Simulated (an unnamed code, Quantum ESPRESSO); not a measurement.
# RbCaH3 (Pm-3m): what goes wrong in a phonon run, part 2 of 2

Aim: a sound run on RbCaH3 (Pm-3m), then inputs with one fault each.

Quantum ESPRESSO 7.5; DFT LDA, scalar-relativistic, plane waves, JTH PAW pseudopotentials.

So far. Step 2 (Ground state): The cell stands at -0.061 GPa, close enough for phonons.

### 3. Linear response at Γ (continued)

Born charge (rows field, columns displacement), before the sum rule (e), principal values of the symmetric part by kind of site:

| atom | atoms with these values | low | middle | high | mean |
| --- | --- | --- | --- | --- | --- |
| Rb1 | 1 | 1.08 | 1.08 | 1.08 | 1.08 |
| Ca2 | 1 | 1.74 | 1.74 | 1.74 | 1.74 |
| H3 | 3 | -1.07 | -0.88 | -0.88 | -0.94 |

In full for Ca2:

```
1.74 0.00 0.00
0.00 1.74 0.00
0.00 0.00 1.74
```

High-frequency dielectric tensor:

```
3.46 0.00 0.00
0.00 3.46 0.00
0.00 0.00 3.46
```

The acoustic modes at Γ come out as far as 2.4 cm⁻¹ from zero, where they should vanish, a small numerical error; the Born charges miss their sum rule by 0.0060 e, which is good.

### 4. Self-consistent run for the response: a ground state far from converged

A fault is put into the input on purpose.

Contents of scf.in:

```
&control
   calculation = 'scf'
   prefix = 'x'
   outdir = './tmp'
   pseudo_dir = './pseudo'
   tprnfor = .true.
   tstress = .true.
/
&system
   ibrav = 1
   celldm(1) = 8.31463207
   nat = 5
   ntyp = 3
   ecutwfc = 40.0
   ecutrho = 200.0
   occupations = 'fixed'
   nbnd = 13
/
&electrons
   conv_thr = 0.001
   mixing_beta = 0.7
   electron_maxstep = 60
/
ATOMIC_SPECIES
 Rb     85.4678  Rb.upf
 Ca     40.0780  Ca.upf
 H       1.0080  H.upf
ATOMIC_POSITIONS crystal
 Rb     0.000000000   0.000000000   0.000000000
 Ca     0.500000000   0.500000000   0.500000000
 H      0.000000000   0.500000000   0.500000000
 H      0.500000000   0.000000000   0.500000000
 H      0.500000000   0.500000000   0.000000000
K_POINTS automatic
 4 4 4 0 0 0
```

Command:

```console
$ OMP_NUM_THREADS=1 mpirun -n 4 pw.x -nk 4 -in scf.in > scf.out
```

What it wrote:

```text
[banners, grids, parts of the stress and lines that vanish by symmetry left out]
[banner, memory and clock lines left out]
Program PWSCF v.7.5

[...]
kinetic-energy cutoff     =      40.0000  Ry
     charge density cutoff     =     200.0000  Ry
     scf convergence threshold =      1.0E-03
[...]
Exchange-correlation= SLA PW NOGX NOGC
                           (   1   4   0   0   0   0   0)
[...]
48 Sym. Ops., with inversion, found
[...]
number of k points=    10
[...]
End of self-consistent calculation
[...]
highest occupied, lowest unoccupied level (ev):     2.6686    5.4622
!    total energy              =    -366.48760674 Ry
[...]
convergence has been achieved in   3 iterations
[...]
atom    1 type  1   force =     0.00000000    0.00000000    0.00000000
     atom    2 type  2   force =     0.00000000    0.00000000    0.00000000
     atom    3 type  3   force =     0.00000000    0.00000000    0.00000000
     atom    4 type  3   force =     0.00000000    0.00000000    0.00000000
     atom    5 type  3   force =     0.00000000    0.00000000    0.00000000
     Total force =     0.000000     Total SCF correction =     0.000000
[...]
total   stress  (Ry/bohr**3)                   (kbar)     P=       -3.13
[...]
XML data file, charge density, pseudopotentials, collected wavefunctions
```

The program raised no error, yet the settings are not those of a careful run.

The fault: a ground state far from converged; the pressure is -0.313 GPa against -0.061 GPa in the sound run.

Errors of the wavefunctions pass into the response; the ground state has to be converged as tightly as in the sound run.

### 5. Ground state: a cutoff typed in eV

A fault is put into the input on purpose.

scf.in, as its differences from that of step 4:

```diff
@@ -13,4 +13,4 @@
    ntyp = 3
-   ecutwfc = 40.0
-   ecutrho = 200.0
+   ecutwfc = 544
+   ecutrho = 2720.0
    occupations = 'fixed'
@@ -19,3 +19,3 @@
 &electrons
-   conv_thr = 0.001
+   conv_thr = 1.0d-10
    mixing_beta = 0.7
```

What it wrote:

```text
[banners, grids, parts of the stress and lines that vanish by symmetry left out]
[banner, memory and clock lines left out]
Program PWSCF v.7.5

[...]
kinetic-energy cutoff     =     544.0000  Ry
     charge density cutoff     =    2720.0000  Ry
     scf convergence threshold =      1.0E-10
[...]
Exchange-correlation= SLA PW NOGX NOGC
                           (   1   4   0   0   0   0   0)
[...]
48 Sym. Ops., with inversion, found
[...]
number of k points=    10
[...]
ethr =  5.47E-09,  avg # of iterations =  5.7

     negative rho (up, down):  2.508E-05 0.000E+00

[key lines of the parts left out:]
total energy              =    -366.48906695 Ry
```

Hardware: 4 MPI ranks.

The estimated accuracy by cycle runs 4e+00, 6e-02, 7e-03, 6e-04, 2e-05 eV.

The run was cut off at its time limit.

The fault: a cutoff typed in eV.

pw.x reads Rydberg, so the basis is 13.6 times higher in energy and about 50 times larger than meant.

### 6. Outcome

```yaml
a_ground_state_far_from_converged_pw_x: ran to the end; the pressure is -0.313 GPa against -0.061 GPa in the sound run
a_cutoff_typed_in_ev_pw_x: cut off at the time limit
```

It runs on without an error for a ground state far from converged; there the results, not the exit status, have to be read. With a cutoff typed in eV the run met its time limit without a result.

[Host names and launcher messages were left out of these logs when they were recorded.]

[Logs are printed without paths, hosts, clocks, repeated set-up lines and the standing remarks that a program may print on its own settings, such as how far it seeks lower states.]

[Hosts, paths, dates, database ids (printed as entryN), source tags and the programs' standing remarks are cut or masked in the printed files.]
